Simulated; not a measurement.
Computed results, one entry a study.

```cif
data_sio2
_symmetry_space_group_name_H-M 'P4_2/mnm'
_symmetry_Int_Tables_number 136
_cell_length_a 4.1549
_cell_length_b 4.1549
_cell_length_c 2.6614
_cell_angle_alpha 90.000
_cell_angle_beta 90.000
_cell_angle_gamma 90.000
_cell_volume 45.94
loop_
_atom_site_label
_atom_site_type_symbol
_atom_site_symmetry_multiplicity
_atom_site_Wyckoff_symbol
_atom_site_fract_x
_atom_site_fract_y
_atom_site_fract_z
_atom_site_occupancy
Si1 Si 2 a 0.00000 0.00000 0.00000 1
O1 O 4 f 0.30557 0.30557 0.00000 1
_calc_subject 'Lattice dynamics of SiO2 (Stishovite, P4_2/mnm)'
_calc_method 'DFT LDA, scalar-relativistic, plane waves, PAW; PAW set soft_1'
_calc_program 'unnamed code'
_calc_settings_of_one_run 'cutoff 420 eV, 6×6×8 k-mesh, 2×2×4 q-mesh, fixed occupations, PAW set soft 1'
_calc_cost '4 runs, 2 min in all on 4 threads of Arm Neoverse V2, shared host (the runs of this entry)'
_calc_notes 'The program’s warnings: phonon interpolation lacks quadrupole term. The program warns that the interpolation holds no quadrupole term, so branches close to Γ can be off in this crystal. The PAW files were made for PBE and serve the other functionals too. The q mesh stands for a supercell only 8.3 Å across, so branches between the solved wavevectors are rough. These are harmonic frequencies at zero temperature: anharmonic shifts, linewidths and thermal expansion are left out.'
_calc_space_group_after_relaxation_within_0p01_a 'P4_2/mnm'
_calc_volume_per_atom '7.66 Å³'
_calc_gap_on_the_k_mesh '5.82 eV'
_calc_highest_optical_mode_at_the_zone_centre_no_lo_to_term '947 cm⁻¹'
_calc_lowest_optical_zone_centre_mode '218 cm⁻¹'
_calc_lowest_mode_on_the_q_mesh_acoustic_modes_at_gamma_apart '218 cm⁻¹'
_calc_highest_frequency_on_the_path_or_at_a_solved_wavevector '1050 cm⁻¹'
_calc_zero_point_energy_per_atom '108 meV'
_calc_heat_capacity_at_300_k '13.8 J/(mol atoms K)'
_calc_vibrational_entropy_at_300_k '8.23 J/(mol atoms K)'
_calc_debye_temperature_second_moment '1150 K'
_calc_imaginary_modes_on_the_2x2x4_q_mesh 'none'
```

[Logs are printed without paths, hosts, clocks, repeated set-up lines and the standing remarks that a program may print on its own settings, such as how far it seeks lower states.]

[Hosts, paths, dates, database ids (printed as entryN), source tags and the programs' standing remarks are cut or masked in the printed files.]
